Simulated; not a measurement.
# BP (F-43m): I_P, q = 0, part 2 of 2

One charge state (0) of a substitutional impurity in BP (F-43m), run in a cell of 54 host atoms with 1 P taken out and 1 I put in.

Plane-wave PAW DFT, r2SCAN; relaxation and single points of a defect supercell.

So far: The starting structure; Relaxation, r2SCAN.

### Step 3. Single point

Level of this step: plane-wave PAW DFT, r2SCAN; single point of a neutral defect supercell on the structure relaxed with r2SCAN; PAW set soft_1.

This run also reports how far each state near the gap is spread, and the spin density at the nuclei.

q0_M2.point/input.yaml reads:

```yaml
crystal:
  checkpoint: "../q0_M2.relax.run"
  host: checkpoint
basis:
  ecutwfc: 500
  xc_grid: 2
hamiltonian:
  xc: r2scan
  pseudopotentials: { kind: paw, paw: { folder: soft_1 } }
kpoints:
  mp_grid: { grid: [2, 2, 2], shift: [0.5, 0.5, 0.5] }
magnetization:
  spin_polarized: true
  initial_magnetization: 2
  spin_locking: { lock_magnetization: hard }
scf:
  occupations: { method: fixed }
  max_iter: 100
output:
  forces: true
  eigenvalues: true
  charged_corrections:
    epsilon: 9.31
    static_epsilon: 9.42
    defect_position: [0.25, 0.583333, 0.583333]
  eigenstates: { localisation: true }
  populations: true
  efg: {}
  band_densities: [{ bands: [v1, v1] }, { bands: [c1, c1] }]
  write_density: true
  write_potential: true
  volumetric_format: npy
checkpoint:
  read: "../q0_M2.relax.run"
  write: "../q0_M2.point.run"
  compress: false
  write_wavefunctions: false
  write_every: 100000
```

Launch:

```
> dft run input.yaml --threads 4 --pin off --max-ram 7536MiB --backend cpu --events-out ev --progress --plain --runs-dir out
```

Numbers of over 12 decimals in the logs are rounded to 6 here.

The log of the run:

```text
[...]
crystal.checkpoint: the structure is that of <dir>, a `relax` run, at its step 12: its result, under r2scan at a charge of 0 e; 54 atoms read, 0 with a starting moment; crystal.structure_sha256 for this input is
I: output.efg is read without spin–orbit coupling, which moves field gradients at and beside such atoms by some per cent and up to a factor of two; PAW files take it under magnetization.noncollinear and magnetization.spin_orbit
[...]
Crystal: 54 atoms, lattice volume = 630.129 Å³
Basis set: ecut = 500 eV, 16049 PW (Γ), exchange–correlation on 144×144×144 points (8 copies of the dense FFT grid, shifted against one another)
Bands: 169, of which v1, the nominal top of the filled ones, is band 114 counted from 1 (113 counted from 0)
Symmetry: 1 space group operations
[...]
k-points: 4 of 8 (time reversal used)
[...]
Stability of the state it starts from, as read at its close in the collinear treatment: not read, because the mixer in use, unlike msr1, does not test its closes by its own steps (another_mixer); its run was given moments
Starting moments: Σ|m| = 2 μB on 54 of 54 sites; this step starts from the density that it was given
[...]
SCF iter   1: F=—  HF=-31511.890782 eV  |F-HF|=—  |Δ(HF+E_count)|=         —  Δρ=1.74e-6 (↑1.73e-6 ↓1.74e-6)  dr2=5.30e-8  dr2_τ=1.63e-10  dr2_m=2.27e-11  M=2.000 μB ∫|m|=2.066 μB  β_m=1.20  ethr=7.36e-11  ⟨swp⟩=3.0  Hψ=3188  notcnv=0
[...]
SCF iter   2: F=-31511.890782 eV  HF=-31511.890782 eV  |F-HF|=1.79e-8  |Δ(HF+E_count)|=   1.26e-8  Δρ=1.33e-6 (↑1.33e-6 ↓1.33e-6)  dr2=3.09e-8  dr2_τ=9.67e-11  dr2_m=1.08e-11  M=2.000 μB ∫|m|=2.066 μB  ethr=2.33e-11  ⟨swp⟩=8.9  Hψ=6338  notcnv=0
SCF 1 converged in 2 iterations: F = -31511.890782 eV  dr2 = 3.09e-8
[...]
this state was not tested for a lower state beside it, because the mixer in use, unlike msr1, does not test its closes by its own steps (another_mixer; see scf.mixing.algorithm and scf.lower_state_search)
SCF converged after 2 iterations
Magnetization: 2.0000 μB (115.0000 up, 113.0000 down)
Absolute magnetization: 2.0693 μB (∫|ρ↑−ρ↓|, with the PAW one-centre terms)
[...]
Per-site moments (μB) at R_I (Å): [(0.00455411, 0.808287), (0.00358523, 0.810468), (0.00936346, 0.809502), [... 51 left out ...]
Free energy (F): -31511.890782 eV
[...]
Internal energy: -31511.890782 eV  (E = F + TS)
E sigma→0 (E₀):  -31511.890782 eV
Fermi energy:    11.175192 (↑ 11.242030, ↓ 9.302243) eV
[...]
--- Forces (eV/Å), atoms counted from 1 ---
  atom   1  B     -0.00153660     0.00562515    -0.00262486
  atom   2  P      0.00914332    -0.01104051     0.00398295
  [... 7 atoms left out ...]
  atom  10  I     -0.00119561     0.00736965    -0.00263930
  [... 1 atom left out ...]
  atom  12  P      0.00975542     0.00451504    -0.00966014
  [... 3 atoms left out ...]
  atom  16  P      0.00587036    -0.01053638     0.00395484
  atom  17  B      0.00678451    -0.00187004    -0.00339807
  [... 10 atoms left out ...]
  atom  28  P     -0.00979599     0.00659215     0.00692253
  atom  29  B     -0.01187220     0.00453580    -0.01298458
  [... 3 atoms left out ...]
  atom  33  B     -0.00663562    -0.00138539     0.00426566
  [... 1 atom left out ...]
  atom  35  B     -0.00155375    -0.01634580    -0.00153117
  [... 12 atoms left out ...]
  atom  48  P     -0.00235988    -0.00020370     0.00201343
  [... 3 atoms left out ...]
  atom  52  P      0.00523048     0.00486343     0.00209630
  [... 2 atoms left out ...]
  max |Σ_I F_I| component: 3.69e-3 eV/Å
--- PAW observables at the nuclei: V_zz in 10²¹ V/m², potentials from the cell's mean, atoms counted from 1 ---
  [... 18 lines on atoms farther from the defect left out ...]
  atom  10  I  V_zz =   -30.632022   η = 0.0014   by run symmetry: allowed
            electrostatic potential = -8888.555419 V   contact ρ = 1714850.370523 e/Å³   contact ρ_s (e/Å³): all electrons +22.371426, valence +22.063782
  [... 2 lines on atoms farther from the defect left out ...]
  atom  12  P  V_zz =    -0.950769   η = 0.7920   by run symmetry: allowed
[...]
atom  16  P  V_zz =    -0.946454   η = 0.7929   by run symmetry: allowed
[...]
atom  17  B  V_zz =    +1.918180   η = 0.0266   by run symmetry: allowed
[...]
atom  28  P  V_zz =    -0.951726   η = 0.7927   by run symmetry: allowed
[...]
atom  29  B  V_zz =    +1.916638   η = 0.0228   by run symmetry: allowed
[...]
atom  33  B  V_zz =    +1.917952   η = 0.0263   by run symmetry: allowed
[...]
atom  35  B  V_zz =    +0.836457   η = 0.0085   by run symmetry: allowed
[...]
atom  48  P  V_zz =    -0.904560   η = 0.9599   by run symmetry: allowed
[...]
atom  52  P  V_zz =    -0.905534   η = 0.9481   by run symmetry: allowed
[...]
--- Band table (eV; the first three rows and the last of 8) ---
[...]
[... further k-points left out ...]
--- Löwdin populations: 54 sites ---
  site symbol       q [e]    m [muB]
     0      B      3.6419     0.0131
     1      P      4.3012     0.0111
  [... 7 atoms left out ...]
     9      I     15.8325     0.1401
  [... 1 atom left out ...]
    11      P      4.2791    -0.0059
  [... 3 atoms left out ...]
    15      P      4.2798    -0.0058
    16      B      3.6563     0.1108
  [... 10 atoms left out ...]
    27      P      4.2791    -0.0059
    28      B      3.6560     0.1095
  [... 3 atoms left out ...]
    32      B      3.6563     0.1108
  [... 1 atom left out ...]
    34      B      3.7274     0.4908
  [... 12 atoms left out ...]
    47      P      4.2864     0.0116
  [... 3 atoms left out ...]
    51      P      4.2866     0.0116
  [... 2 atoms left out ...]
  spilling = 0.008880 (of n_electrons = 228.000000)
--- Band densities, each state counted as filled ---
  window                                       electrons  max residual (eV)  cut levels
  bands: [v1, v1]                    1.000000 + 1.000000             1.8e-5           0
  bands: [c1, c1]                    1.000000 + 1.000000             3.3e-5           1
```

It took 73 s on 4 threads of Arm Neoverse V1, shared host; peak memory 3.1 GiB; 4.8 min of CPU time.

States next to the filling edge at the first k-point, on the run's own zero (eigenstates.tsv). The participation number counts the atoms that a state is spread over, of 54; bands count from 0.

| spin | band | energy (eV) | occupation | participation | largest share on | share |
| --- | --- | --- | --- | --- | --- | --- |
| down | 107 | 8.015 | 1.00 | 45.9 | B5 | 0.03 |
| down | 108 | 8.361 | 1.00 | 53.2 | P24 | 0.02 |
| down | 109 | 8.363 | 1.00 | 53.2 | B3 | 0.02 |
| down | 110 | 8.552 | 1.00 | 53.4 | I10 | 0.02 |
| down | 111 | 9.300 | 1.00 | 52.6 | B51 | 0.02 |
| down | 112 | 9.302 | 1.00 | 52.6 | B21 | 0.02 |
| down | 113 | 11.108 | 0.00 | 30.4 | B17 | 0.07 |
| down | 114 | 11.307 | 0.00 | 46.4 | I10 | 0.06 |
| down | 115 | 11.308 | 0.00 | 46.5 | I10 | 0.06 |
| down | 116 | 11.523 | 0.00 | 41.4 | I10 | 0.06 |
| down | 117 | 11.651 | 0.00 | 46.3 | B29 | 0.05 |
| up | 109 | 8.332 | 1.00 | 53.2 | P54 | 0.02 |
| up | 110 | 8.502 | 1.00 | 53.0 | B7 | 0.02 |
| up | 111 | 9.270 | 1.00 | 52.5 | B13 | 0.02 |
| up | 112 | 9.272 | 1.00 | 52.5 | B21 | 0.02 |
| up | 113 | 10.842 | 1.00 | 25.8 | I10 | 0.08 |
| up | 114 | 11.069 | 1.00 | 13.4 | B35 | 0.22 |
| up | 115 | 11.210 | 0.00 | 39.8 | I10 | 0.08 |
| up | 116 | 11.211 | 0.00 | 40.0 | I10 | 0.07 |
| up | 117 | 11.580 | 0.00 | 45.7 | B29 | 0.04 |
| up | 118 | 11.581 | 0.00 | 45.7 | B17 | 0.04 |
| up | 119 | 11.653 | 0.00 | 46.6 | B35 | 0.05 |

Under r2SCAN at the first k-point of a 2×2×2 shifted mesh, the highest filled state is spin up, spread over 13 of 54 atoms, and the lowest empty one, 0.04 eV above it, is spin down, spread over 30 of 54 atoms.

Löwdin populations of the atoms near the centre, and their excess over far atoms of the same element, which can also hold differences between inequivalent host sites (the log counts sites from 0):

| atom | distance from the centre (Å) | electrons | excess |
| --- | --- | --- | --- |
| I10 | 0.09 | 15.832 | - |
| B17 | 2.24 | 3.656 | 0.012 |
| B29 | 2.25 | 3.656 | 0.012 |
| B33 | 2.25 | 3.656 | 0.012 |
| B35 | 2.37 | 3.727 | 0.083 |
| P16 | 3.24 | 4.280 | -0.020 |
| P12 | 3.24 | 4.279 | -0.021 |
| P52 | 3.24 | 4.287 | -0.013 |

The largest moments in the atoms' spheres: B35 0.20, I10 0.07, B33 0.05, B17 0.05, B29 0.05, B53 0.01 μB.

Contact couplings A = (2/3) μ0 ge μB gN μN ρs / (2S h), for each element's most abundant magnetic isotope:

| atom | isotope | distance from the centre (Å) | contact spin density (e/Å³) | A (MHz) |
| --- | --- | --- | --- | --- |
| I10 | 127I | 0.09 | 22.4 | 1492.7 |
| B35 | 11B | 2.37 | 0.581 | 61.7 |
| P36 | 31P | 5.55 | 0.332 | 44.6 |
| P8 | 31P | 3.25 | 0.292 | 39.1 |
| P46 | 31P | 3.25 | 0.292 | 39.1 |
| P4 | 31P | 3.25 | 0.291 | 39.0 |
| P30 | 31P | 5.55 | 0.270 | 36.3 |
| P34 | 31P | 5.55 | 0.264 | 35.5 |
| P18 | 31P | 5.55 | 0.264 | 35.5 |
| B29 | 11B | 2.25 | 0.289 | 30.7 |

Spin density in the ac plane at fractional y = 0.583, through the centre, with atoms of P and I within 0.45 Å of it.

Ten even steps from '_' (-0.007 e/Å³) to '@' (0.068 e/Å³), each cell a mean:
```
........____..::::..............................______
..........__......______........__................____
..............________............................__..
............::..____..............................__..
..::........::--::__..::::........................__..
::::::........==++==....::::..____................__..
::--::::::::..::**@@**........____....................
::--....::==--..::##@@++..______....::................
::::..__..::--::..::++**--..____..::::::..........__..
..::::::::......--....----::..__..::--::..........__..
..::::==++==::..--==......::::..__..::::..............
....::--++**==::::==--..........______..............__
......::--====::__..::::..............__............__
........::----::....::::..............................
..........::::::::::--::::..........::::........____..
................::::--::::............::....__________
__......__......................____......____________
____..........____......______________________________
__..................................________......____
__................................................____
__..............................................______
................................................____..
..::........::::::....................::::......__....
..::....__..::--::::............................____..
```
Columns run along a (9.6 Å), rows up along c (9.6 Å). Atoms in or near the plane, at fractional coordinates: P at (0.25, 0.25), I at (0.25, 0.58), P at (0.25, 0.92), P at (0.59, 0.25), P at (0.59, 0.58), P at (0.58, 0.92), P at (0.92, 0.25), P at (0.91, 0.58), P at (0.91, 0.92).

Valence density in the ac plane at fractional y = 0.583, through the centre, with atoms of P and I within 0.45 Å of it. It is the smooth field of the valence electrons, not physical close to the nuclei.

Ten steps, logarithmic in the rise over the least value, from '0' (0 e/Å³) to '9' (13 e/Å³), each cell a mean:
```
333343234333343334333343234
322233113322233123322233123
321123223321123223321123223
320002334321002333320012343
320000133321000233321001233
321100112332100123321001223
222222222222222223332222223
322345432223333333333333333
322358874222343334333343333
322358997321233113322333123
321237998521123223321123223
320023687431002333321012333
321001344321000233321001233
321000123321000123321000123
332211122222111223332221223
333333333323333333333333333
333343333333343334333343334
322233123322333123322233123
321123213321123213321123223
320012333321012333321002333
321001234321000234321000233
321000123321000123321100123
332222223332221223332222223
333333333333333333333333333
```
Columns run along a (9.6 Å), rows up along c (9.6 Å). Atoms in or near the plane, at fractional coordinates: P at (0.25, 0.25), I at (0.25, 0.58), P at (0.25, 0.92), P at (0.59, 0.25), P at (0.59, 0.58), P at (0.58, 0.92), P at (0.92, 0.25), P at (0.91, 0.58), P at (0.91, 0.92).

Electrostatic potential energy in the ac plane at fractional y = 0.583, through the centre, with atoms of P and I within 0.45 Å of it. With pseudopotentials it is smooth inside the atoms' cores, unlike the true potential.

Ten even steps from '0' (-40 eV) to '9' (11 eV), each cell a mean:
```
888850026888851026888840026
799961001699961002799950002
599984000489984000589984000
689998533589998522589998533
899999987899999987899999987
899999999889999998899999998
789888899888999998779999988
888742468988875578768875678
898612325899851026888841026
799724862599961001699950002
599952673289985000489983000
689985222279998532589998522
899999744589999987899999987
899999988889999998899999998
779999998889999998779999998
768875688878876678768875578
888851036888861026888851026
799960002789861002699961002
589983000589984000489984000
589998422589998522589998522
899999977899999977799999987
899999998899999998899999998
779998998779999998779998998
768875578768875688768864578
```
Columns run along a (9.6 Å; values clipped at the 3rd and 97th percentile), rows up along c (9.6 Å). Atoms in or near the plane, at fractional coordinates: P at (0.25, 0.25), I at (0.25, 0.58), P at (0.25, 0.92), P at (0.59, 0.25), P at (0.59, 0.58), P at (0.58, 0.92), P at (0.92, 0.25), P at (0.91, 0.58), P at (0.91, 0.92).

From the caveats of place-levels on the r2SCAN run of this state at a 2×2×2 shifted mesh, each cut to its opening words:

- charge 0 (2 μB): its alignment with the host at atomic sites is doubtful: the mean over the far sites moves by +0.0692 eV from their farther parts to their nearer, more than [...]
- charge 0 (2 μB): its moments are held at its close (magnetization.spin_locking), by a field of 0.042 eV a Bohr magneton, and its energy and levels are of the state that this [...]
- charge 0 (2 μB): filled levels lie above empty ones at the fixed electron count
- charge 0 (2 μB): flagged: stability check not made

### Step 4. Summary of results

| Item | Value |
| --- | --- |
| charge | 0 |
| total moment | 2.00 μB, locked in the input |
| energy over the lowest state of this charge, uncorrected | 0.38 eV |
| energy gained in the first finished relaxation of this state as set up | 3.96 eV, from the randomly displaced start |
| largest displacement from the ideal sites | 0.41 Å |
| neighbours of I10 | B 2.22, B 2.22, B 2.22, B 2.46, P 3.18, P 3.18, P 3.18 Å |
| move of I10 off its site | 0.08 Å |
| highest filled state at the first k-point | spin up, spread over 13 of 54 atoms |
| lowest empty state at the first k-point | 0.04 eV above it, spin down, spread over 30 of 54 atoms |

In words: At charge 0 the cell relaxes by 3.96 eV from its start (a figure that depends in part on that start) in its first finished relaxation; after the last one (r2SCAN) atoms stand up to 0.41 Å from the ideal sites; at the first k-point the highest filled state is spread over 13 of 54 atoms and the lowest empty one lies 0.04 eV above it. place-levels (r2SCAN) holds charge 0 at 0 μB (lowest) and 2 μB (0.38 eV over the lowest), and puts (+1/0) at 1.16 eV and (0/−1) at 1.65 eV (with band filling) above the valence top, with a gap of 1.41 eV. Another run of this charge, with another spin or start, lies 0.38 eV lower under r2SCAN at a 2×2×2 shifted mesh, so this is not the ground state. The energy fell by 3.959 eV from the randomly displaced start; against the sites as typed, B35 ends farthest off, by 0.41 Å, once the mean shift is taken out. Under r2SCAN the spin or a carrier reads as spread out; as far as it is, those hyperfine couplings shrink as the cell grows and aren't those of a centre alone. Keep in mind: r2SCAN makes the gap too small and tends to spread out bound carriers; spin–orbit coupling, which can matter with heavy atoms, is left out.

[Logs are printed without paths, hosts, clocks, repeated set-up lines and the standing remarks that a program may print on its own settings, such as how far it seeks lower states.]

[Hosts, paths, dates, database ids (printed as entryN), source tags and the programs' standing remarks are cut or masked in the printed files.]

[A defect's name tells the site on which it was built; relaxed atoms can leave that site.]

[For some hosts the program warned that the k-mesh of the response run may be too coarse for force constants and the static dielectric constant; such warnings are not shown here.]
